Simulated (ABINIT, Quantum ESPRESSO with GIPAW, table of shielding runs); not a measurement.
# NMR shieldings of LiBr in space group Fm-3m by two methods, part 2 of 2

Wanted: shieldings of LiBr in space group Fm-3m from two unrelated programs, to see how far they agree and what the ZORA terms of the valence add.

ABINIT 10.8.3 and Quantum ESPRESSO with GIPAW.

So far: Starting point; GIPAW: ground state; GIPAW: response.

## 4. Converse method: dipole on Br1; PBE, zora 0, 18 Ha, 3×3×3 (4 shifts)

Level of this step: DFT, PBE, plane-wave PAW (JTH 2.0), scalar-relativistic datasets, non-relativistic dipole terms (zora 0), shielding from the orbital moment that a nuclear dipole induces (ABINIT).

A nuclear dipole of one atomic unit is put on one atom. The ground state with the dipole is followed by the k-derivatives of the wave functions, and the induced orbital moment, with its sign turned, is the shielding tensor applied to the dipole's direction; the site's symmetry gives the rest. The dipole breaks time reversal, so the whole zone is sampled. JTH 2.0 datasets hold the cores' Lamb term.

Input file run.abi:

```
ndtset 2
acell 3*1.0 Angstrom
rprim
  0.00000000 2.75065000 2.75065000
  2.75065000 0.00000000 2.75065000
  2.75065000 2.75065000 0.00000000
natom 2
ntypat 2
znucl 35 3
typat 1 2
xred
  0.50000000 0.50000000 0.50000000
  0.00000000 0.00000000 0.00000000
pseudos "Br_PBE_JTH.xml, Li_PBE_JTH.xml"
ecut 18
pawecutdg 36
pawovlp -1
kptopt 3
ngkpt 3 3 3
nshiftk 4
shiftk 0.5 0.5 0.5  0.5 0 0  0 0.5 0  0 0 0.5
nband 5
occopt 1
nsym 1
symmorphi 0
istwfk *1
chkprim 0
chksymbreak 0
chksymtnons 0
optforces 0
optstress 0
pawcpxocc 2
usexcnhat 0
paral_atom 0
paral_kgb 0
prtden 0
prteig 0
prtebands 0
prtgsr 0
natnd 1
iatnd 1
atndlist 1 0 0
tolvrs1 1d-14
nstep1 50
rfddk2 1
rfdir2 1 1 1
iscf2 -3
getwfk2 -1
orbmag2 2
tolwfr2 1d-18
nstep2 30
prtwf2 0
```

Started as:

```bash
> abinit run.abi > log
```

Numbers of over 12 decimals in the logs are rounded to 6 here.

Output:

```text
DATASET    1 : space group P1 (#  1); Bravais aP (primitive triclinic)
[...]
Values of the parameters that define the memory need for DATASET  1.
     intxc =       0    ionmov =       0      iscf =      17    lmnmax =       9
     lnmax =       5     mgfft =      30  mpssoang =       2    mqgrid =    3001
     natom =       2  nloc_mem =       2    nspden =       1   nspinor =       1
    nsppol =       1      nsym =       1    n1xccc =       1    ntypat =       2
    occopt =       1   xclevel =       2
       mpw =        1032          nfft =       27000          nkpt =         108
 PAW method is used; the additional fine FFT grid is defined by:
   mgfftf=        40    nfftf =     64000
[...]
DATASET    2 : space group P1 (#  1); Bravais aP (primitive triclinic)
[...]
Values of the parameters that define the memory need for DATASET  2 (RF).
     intxc =       0      iscf =      -3    lmnmax =       9     lnmax =       5
     mgfft =      30  mpssoang =       2    mqgrid =    3001     natom =       2
  nloc_mem =       2    nspden =       1   nspinor =       1    nsppol =       1
      nsym =       1    n1xccc =       1    ntypat =       2    occopt =       1
   xclevel =       2
      nfft =       27000          nkpt =         108
[...]
acell      1.8897261259E+00  1.8897261259E+00  1.8897261259E+00 Bohr
              amu      7.99040000E+01  6.94100000E+00
         atndlist      1.0000000000E+00  0.0000000000E+00  0.0000000000E+00
[...]
ecut      1.80000000E+01 Hartree
           getwfk1          0
           getwfk2         -1
            iatnd        1    0
             iscf1         17
             iscf2         -3
     [istwfk list left out]
              ixc     -101130
           jdtset        1    2
     [kpt list left out]
           kptopt           3
         kptrlatt        3   -3    3     -3    3    3     -3   -3    3
[...]
natnd           1
            natom           2
            nband           5
           ndtset           2
            ngfft          30      30      30
          ngfftdg          40      40      40
             nkpt         108
            nstep1         50
            nstep2         30
             nsym           1
           ntypat           2
        nucdipmom      1.0000000000E+00  0.0000000000E+00  0.0000000000E+00
[...]
occ      2.000000  2.000000  2.000000  2.000000  2.000000
[...]
optforces           0
        optstress           0
           orbmag1          0
           orbmag2          2
        pawcpxocc           2
        pawecutdg      3.60000000E+01 Hartree
          pawovlp     -1.0000000000E+00
[...]
rfddk1          0
            rfddk2          1
            rprim      0.0000000000E+00  2.7506500000E+00  2.7506500000E+00
[...]
shiftk      5.00000000E-01  5.00000000E-01  5.00000000E-01
          spgroup           1
        symmorphi           0
           tolvrs1     1.00000000E-14
           tolvrs2     0.00000000E+00
           tolwfr1     0.00000000E+00
           tolwfr2     1.00000000E-18
            typat      1  2
        usexcnhat           0
           useylm           1
     [wtk list left out]
[...]
xred      5.0000000000E-01  5.0000000000E-01  5.0000000000E-01
[...]
znucl       35.00000    3.00000
[...]
dimensions: {natom: 2, nkpt: 108, mband: 5, nsppol: 1, nspinor: 1, nspden: 1, mpw: 1032, }
cutoff_energies: {ecut:  18.0, pawecutdg:  36.0, }
electrons: {nelect:   1.00000000E+01, charge:   0.00000000E+00, occopt:   1.00000000E+00, tsmear:   1.00000000E-02, }
[...]
Unit cell volume ucvol=  2.8088762E+02 bohr^3
[...]
Coarse grid specifications (used for wave-functions):
[...]
Fine grid specifications (used for densities):
[...]
3.56950271E+02                                ecore*ucvol(ha*bohr**3)
[...]
solver: {iscf: 17, nstep: 50, nline: 4, wfoptalg: 10, }
tolerances: {tolvrs: 1.00E-14, }
[...]
ETOT  1  -21.144888915401    -2.114E+01 1.014E+00 2.716E-01
 ETOT  2  -21.236460584623    -9.157E-02 1.085E-03 1.611E-01
 ETOT  3  -21.235309874516     1.151E-03 2.044E-05 4.671E-02
 ETOT  4  -21.235266324333     4.355E-05 2.344E-06 7.158E-03
 ETOT  5  -21.235311130566    -4.481E-05 9.035E-07 1.514E-04
 ETOT  6  -21.235310650014     4.806E-07 1.298E-08 3.341E-06
 ETOT  7  -21.235310657608    -7.594E-09 1.227E-10 2.058E-07
 ETOT  8  -21.235310661434    -3.826E-09 5.192E-12 3.818E-08
 ETOT  9  -21.235310661449    -1.516E-11 1.991E-12 1.392E-09
 ETOT 10  -21.235310661464    -1.427E-11 1.151E-13 1.074E-10
 ETOT 11  -21.235310661463     7.816E-14 5.598E-15 1.253E-11
 ETOT 12  -21.235310661464    -1.918E-13 1.407E-15 2.459E-13
 ETOT 13  -21.235310661464    -4.974E-14 4.316E-17 3.973E-14
 ETOT 14  -21.235310661464     0.000E+00 4.635E-18 3.360E-15

 At SCF step   14       nres2   =  3.36E-15 < tolvrs=  1.00E-14 =>converged.
[...]
comment   : Summary of ground state results
[...]
f-sum rule ratio=    9.6650507475E-01
 Expectation of eigenvalue derivatives (hartree) for nkpt= 108  k points:
  (in case of degenerate eigenvalues, averaged derivative)
 [levels by k-point left out]

 Nine components of 2nd-order total energy (hartree) are
 1,2,3: 0th-order hamiltonian combined with 1st-order wavefunctions
     kin0=   1.86287828E+01 eigvalue=   2.94402993E+00  local=  -1.19123085E+01  nclr dpl0=  -2.56941469E-07
 4,5,6: 1st-order hamiltonian combined with 1st and 0th-order wfs
     kin1=  -2.11829643E+01  Hartree=   0.00000000E+00     xc=   0.00000000E+00  nclr dpl1=   7.61256972E-11
 7,8,9: eventually, occupation + non-local contributions
    edocc=   0.00000000E+00     enl0=   1.12542118E+00   enl1=  -4.77903948E-01
 10: eventually, PAW "on-site" Hxc contribution: epaw1=   0.00000000E+00
 1-10 gives the relaxation energy (to be shifted if some occ is /=2.0)
   erelax=  -1.08749431E+01
 11 Contribution from 1st-order change of wavefunctions overlap
 eovl1 =  -4.45089745E-02
  No Ewald or frozen-wf contrib.: the relaxation energy is the total one
 2DEtotal=   -0.1087494308E+02 Ha. Also 2DEtotal=   -0.295922276577E+03 eV
    (  non-var. 2DEtotal :   -1.0874943080E+01 Ha)
[...]
symkpt : not enough symmetry to change the number of k points.

 Initialisation of the first-order wave-functions :
  ireadwf=   0
[...]
solver: {iscf: -3, nstep: 30, nline: 4, wfoptalg: 10, }
tolerances: {tolwfr: 1.00E-18, }
[...]
ETOT  6  -10.874943079929     -5.684E-14 2.263E-15 0.000E+00
 ETOT  7  -10.874943079929      5.329E-15 3.387E-17 0.000E+00
 ETOT  8  -10.874943079929      3.553E-15 9.915E-19 0.000E+00

 At SCF step    8   max residual=  9.92E-19 < tolwfr=  1.00E-18 =>converged.
[...]
----iterations are completed or convergence reached----
[...]
f-sum rule ratio=    9.6650507464E-01
 Expectation of eigenvalue derivatives (hartree) for nkpt= 108  k points:
  (in case of degenerate eigenvalues, averaged derivative)
 [levels by k-point left out]

 Nine components of 2nd-order total energy (hartree) are
 1,2,3: 0th-order hamiltonian combined with 1st-order wavefunctions
     kin0=   1.86287828E+01 eigvalue=   2.94402993E+00  local=  -1.19123085E+01  nclr dpl0=  -2.56941469E-07
 4,5,6: 1st-order hamiltonian combined with 1st and 0th-order wfs
     kin1=  -2.11829643E+01  Hartree=   0.00000000E+00     xc=   0.00000000E+00  nclr dpl1=   7.61262423E-11
 7,8,9: eventually, occupation + non-local contributions
    edocc=   0.00000000E+00     enl0=   1.12542118E+00   enl1=  -4.77903948E-01
 10: eventually, PAW "on-site" Hxc contribution: epaw1=   0.00000000E+00
 1-10 gives the relaxation energy (to be shifted if some occ is /=2.0)
   erelax=  -1.08749431E+01
 11 Contribution from 1st-order change of wavefunctions overlap
 eovl1 =  -4.45089745E-02
  No Ewald or frozen-wf contrib.: the relaxation energy is the total one
 2DEtotal=   -0.1087494308E+02 Ha. Also 2DEtotal=   -0.295922276551E+03 eV
    (  non-var. 2DEtotal :   -1.0874943079E+01 Ha)
[...]
symkpt : not enough symmetry to change the number of k points.

 Initialisation of the first-order wave-functions :
  ireadwf=   0
[...]
solver: {iscf: -3, nstep: 30, nline: 4, wfoptalg: 10, }
tolerances: {tolwfr: 1.00E-18, }
[...]
ETOT  2  -10.874937228776     -1.280E-02 5.559E-05 0.000E+00
 ETOT  3  -10.874943069308     -5.841E-06 4.413E-07 0.000E+00
 ETOT  4  -10.874943079559     -1.025E-08 2.537E-10 0.000E+00
 ETOT  5  -10.874943079583     -2.319E-11 3.448E-12 0.000E+00
 ETOT  6  -10.874943079583     -8.882E-14 2.263E-15 0.000E+00
 ETOT  7  -10.874943079583      0.000E+00 3.387E-17 0.000E+00
 ETOT  8  -10.874943079583      0.000E+00 9.915E-19 0.000E+00

 At SCF step    8   max residual=  9.92E-19 < tolwfr=  1.00E-18 =>converged.
[...]
----iterations are completed or convergence reached----
[...]
f-sum rule ratio=    9.6650507460E-01
 Expectation of eigenvalue derivatives (hartree) for nkpt= 108  k points:
  (in case of degenerate eigenvalues, averaged derivative)
 [levels by k-point left out]

 Nine components of 2nd-order total energy (hartree) are
 1,2,3: 0th-order hamiltonian combined with 1st-order wavefunctions
     kin0=   1.86287828E+01 eigvalue=   2.94402993E+00  local=  -1.19123085E+01  nclr dpl0=  -2.56941469E-07
 4,5,6: 1st-order hamiltonian combined with 1st and 0th-order wfs
     kin1=  -2.11829643E+01  Hartree=   0.00000000E+00     xc=   0.00000000E+00  nclr dpl1=   7.61262526E-11
 7,8,9: eventually, occupation + non-local contributions
    edocc=   0.00000000E+00     enl0=   1.12542118E+00   enl1=  -4.77903948E-01
 10: eventually, PAW "on-site" Hxc contribution: epaw1=   0.00000000E+00
 1-10 gives the relaxation energy (to be shifted if some occ is /=2.0)
   erelax=  -1.08749431E+01
 11 Contribution from 1st-order change of wavefunctions overlap
 eovl1 =  -4.45089745E-02
  No Ewald or frozen-wf contrib.: the relaxation energy is the total one
 2DEtotal=   -0.1087494308E+02 Ha. Also 2DEtotal=   -0.295922276542E+03 eV
    (  non-var. 2DEtotal :   -1.0874943079E+01 Ha)
[...]
Orbital magnetic moment computed with DFPT derivative wavefunctions

 Orbital magnetic moment, Cartesian directions :
 -2.57170978E-03 -7.72538946E-11 -3.33597516E-10

 Chern vector, Cartesian directions :
  4.08352466E-07  3.69056067E-12 -6.16076119E-13

 Orbital magnetic moment, term-by-term breakdown :
     rho(1) CC :  -3.92688791E-04  5.36163858E-11 -4.52310366E-11
    rho(1) VV1 :  -1.19695368E-04 -4.75487161E-14 -7.74348721E-14
    rho(1) VV2 :   1.46668129E-06 -4.19868671E-14  2.65764617E-13
     rho(0) NL :   1.49540557E-03 -8.53578973E-11 -2.01496185E-10
   <L_R> terms :  -4.60822427E-04 -4.54214600E-11 -8.70581610E-11
 <A0.An> terms :   8.03554273E-06 -1.38753350E-15 -4.63332740E-16
    Lamb terms :  -3.10341098E-03  0.00000000E+00  0.00000000E+00
 Chern vector, term-by-term breakdown :
  Ch CC :  -2.05478480E-07  3.70483120E-12 -6.55720511E-13
 Ch vv1 :   6.13830945E-07 -1.42705317E-14  3.96443926E-14
 Ch vv2 :   4.23516474E-22  5.05138478E-22 -4.98615125E-22
[...]
---- first-order wavefunction calculations are completed ----

 respfn : d/dk was computed, but no 2DTE, so no DDB output.

== END DATASET(S) ==

[key lines of the parts left out:]
Total energy DC (eV): -7.11334734743471E+04
```

Along the dipole the shielding is 2571.7 ppm. The Chern vector, which should vanish, has length 4.1e-07. In mesh series on salts like this, lengths over 2.5e-7 went with errors from several ppm on light ions to many hundreds on heavy ones, so the run counts as not converged.

## 5. Converse method: dipole on Br1; PBE, zora 3, 18 Ha, 3×3×3 (4 shifts)

Against a zora 0 run on the same mesh, two-component wave functions with spin-orbit coupling and the ZORA dipole terms are switched on, to see what they add.

Edit run.abi of step 4 so:

```diff
@@ -21,4 +21,6 @@
 shiftk 0.5 0.5 0.5  0.5 0 0  0 0.5 0  0 0 0.5
-nband 5
+nband 10
 occopt 1
+zora 3
+nspinor 2
 nsym 1
```

Started as:

```bash
> abinit run.abi > log
```

Output:

```text
[... set-up and SCF cycles left out ...]

 Orbital magnetic moment computed with DFPT derivative wavefunctions

 Orbital magnetic moment, Cartesian directions :
 -2.61245526E-03  7.65412662E-10 -2.34563200E-10

 Chern vector, Cartesian directions :
  3.28712729E-07  5.74200254E-12 -4.49705522E-12

 Orbital magnetic moment, term-by-term breakdown :
     rho(1) CC :  -3.50415813E-04  4.05999588E-10 -4.60924183E-10
    rho(1) VV1 :  -9.85382084E-05 -5.05759682E-14  4.26461944E-13
    rho(1) VV2 :   1.04293366E-06  3.98177289E-14  4.95450391E-13
     rho(0) NL :   1.38587316E-03  3.90425554E-10  1.65721599E-10
   <L_R> terms :  -4.55045056E-04 -3.10015616E-11  5.97175863E-11
 <A0.An> terms :   8.03870002E-06 -1.61279516E-16 -1.13693397E-16
    Lamb terms :  -3.10341098E-03  0.00000000E+00  0.00000000E+00
 Chern vector, term-by-term breakdown :
  Ch CC :  -1.51416030E-07  5.72781772E-12 -4.40923787E-12
 Ch vv1 :   4.80128759E-07  1.41848224E-14 -8.78173496E-14
 Ch vv2 :   1.32348898E-22 -1.92140381E-22  2.36697714E-22
[...]
---- first-order wavefunction calculations are completed ----

 respfn : d/dk was computed, but no 2DTE, so no DDB output.

== END DATASET(S) ==
```

Along the dipole the shielding is 2612.5 ppm. The Chern vector, which should vanish, has length 3.3e-07. In mesh series on salts like this, lengths over 2.5e-7 went with errors from several ppm on light ions to many hundreds on heavy ones, so the run counts as not converged.

## 6. Converse method: dipole on Br1; LDA, zora 0, 18 Ha, 3×3×3 (4 shifts)

Against the PBE run at zora 0 on the same mesh, the functional is changed.

Edit run.abi of step 5 so:

```diff
@@ -13,3 +13,3 @@
   0.00000000 0.00000000 0.00000000
-pseudos "Br_PBE_JTH.xml, Li_PBE_JTH.xml"
+pseudos "Br_LDA_JTH.xml, Li_LDA_JTH.xml"
 ecut 18
@@ -21,6 +21,4 @@
 shiftk 0.5 0.5 0.5  0.5 0 0  0 0.5 0  0 0 0.5
-nband 10
+nband 5
 occopt 1
-zora 3
-nspinor 2
 nsym 1
```

Started as:

```bash
> abinit run.abi > log
```

Output:

```text
[... set-up and SCF cycles left out ...]

 Orbital magnetic moment computed with DFPT derivative wavefunctions

 Orbital magnetic moment, Cartesian directions :
 -2.49900778E-03 -7.10563698E-11  1.52013892E-10

 Chern vector, Cartesian directions :
  5.99883810E-07  4.67475967E-12  3.43175279E-12

 Orbital magnetic moment, term-by-term breakdown :
     rho(1) CC :  -3.61020152E-04 -6.59781243E-11  3.38817841E-10
    rho(1) VV1 :  -1.18867294E-04 -1.15151858E-13  2.24781009E-13
    rho(1) VV2 :   1.42362595E-06 -6.29420995E-14  1.23899031E-13
     rho(0) NL :   1.52640613E-03 -2.40187221E-11 -3.03688218E-10
   <L_R> terms :  -4.54051199E-04  1.91185633E-11  1.16536684E-10
 <A0.An> terms :   7.73781999E-06  7.21511086E-18 -1.09417233E-15
    Lamb terms :  -3.10063671E-03  0.00000000E+00  0.00000000E+00
 Chern vector, term-by-term breakdown :
  Ch CC :  -2.69689678E-08  4.70521441E-12  3.40716572E-12
 Ch vv1 :   6.26852777E-07 -3.04547366E-14  2.45870743E-14
 Ch vv2 :   9.52912066E-22 -5.28340105E-22 -1.57970957E-21
[...]
---- first-order wavefunction calculations are completed ----

 respfn : d/dk was computed, but no 2DTE, so no DDB output.

== END DATASET(S) ==
```

Along the dipole the shielding is 2499.0 ppm. The Chern vector, which should vanish, has length 6.0e-07. In mesh series on salts like this, lengths over 2.5e-7 went with errors from several ppm on light ions to many hundreds on heavy ones, so the run counts as not converged.

## 7. All levels side by side

The runs with the dipole on the other atom differ from those above in iatnd alone.

```
                               level  dipole on  shielding along it (ppm)  Chern vector
PBE, zora 0, 18 Ha, 3×3×3 (4 shifts)        Br1                    2571.7       4.1e-07
PBE, zora 0, 18 Ha, 3×3×3 (4 shifts)        Li2                      81.1       2.5e-09
PBE, zora 3, 18 Ha, 3×3×3 (4 shifts)        Br1                    2612.5       3.3e-07
PBE, zora 3, 18 Ha, 3×3×3 (4 shifts)        Li2                      82.9       1.5e-09
LDA, zora 0, 18 Ha, 3×3×3 (4 shifts)        Br1                    2499.0       6.0e-07
LDA, zora 0, 18 Ha, 3×3×3 (4 shifts)        Li2                      79.7       3.5e-09
```

Isotropic shieldings in ppm, all without the macroscopic shape term. Core time is summed over the runs of a row, on shared hosts.

```csv
method,functional,relativity,cutoff,mesh,core time,σ Br1,σ Li2
GIPAW (in doubt),PBE,scalar,65 Ry,5×5×5,2.6 min,2530.9,79.9
converse (too coarse for a site),PBE,zora 0,18 Ha,"3×3×3, 4 shifts",-,2571.7,81.1
converse (too coarse for a site),PBE,zora 3,18 Ha,"3×3×3, 4 shifts",-,2612.5,82.9
converse (too coarse for a site),LDA,zora 0,18 Ha,"3×3×3, 4 shifts",-,2499.0,79.7
```

## 8. Results

```
σ_iso of 81Br (Br1), GIPAW, in doubt                 : 2530.9 ppm
σ_iso of 81Br (Br1), converse, zora 0, not converged : 2571.7 ppm
σ_iso of 7Li (Li2), GIPAW, in doubt                  : 79.9 ppm
σ_iso of 7Li (Li2), converse, zora 0                 : 81.1 ppm
```

**Reading.** On the one mesh run at this cutoff the Chern vector is over 2.5e-7 for the dipole on Br1, so the converse value there is not converged with mesh or cutoff. The converse values lie +40.8 ppm (Br1) and +1.2 ppm (Li2) from GIPAW's, which are in doubt themselves. The two sets of PAW files freeze different cores on Br1 (2721 against 3103 ppm), so valence and core share the total differently. GIPAW's own mesh and cutoff were not varied. Going from zora 0 to zora 3 on the same mesh moves Br1 by +40.8 ppm and Li2 by +1.8 ppm. These runs aren't converged for every site and their mesh errors needn't cancel. That step holds the scalar ZORA dipole terms as well as spin-orbit coupling, for the valence alone: the frozen cores keep their Lamb term, so their own relativistic and spin response is missing. The spin response has no exchange-correlation kernel (nspden 1). LDA in place of PBE moves Br1 by -72.7 ppm and Li2 by -1.4 ppm. The mesh is too coarse for a site at least, so part of that may be mesh error. The GIPAW run fails our soundness test (its mesh may be too coarse for these ions, by the f-sum rule or their weight), so its values are no yardstick here and agreement or difference proves little. pw.x replaced augmentation functions and says that this moves results, a possible part of the difference between the programs. This build of gipaw.x prints that it isn't audited and that its numbers are no references by themselves. Atoms are fixed at the given structure, with no thermal motion. The shape term of a sphere, left out, would add about 12 ppm to every shielding, by GIPAW's valence susceptibility.

[Banner, clock, file and dataset-listing lines were taken out of the logs.]

[Logs are printed without paths, hosts, clocks, repeated set-up lines and the standing remarks that a program may print on its own settings, such as how far it seeks lower states.]

[Hosts, paths, dates, database ids (printed as entryN), source tags and the programs' standing remarks are cut or masked in the printed files.]

[This study's Quantum ESPRESSO runs used a patched development version (8.0dev).]
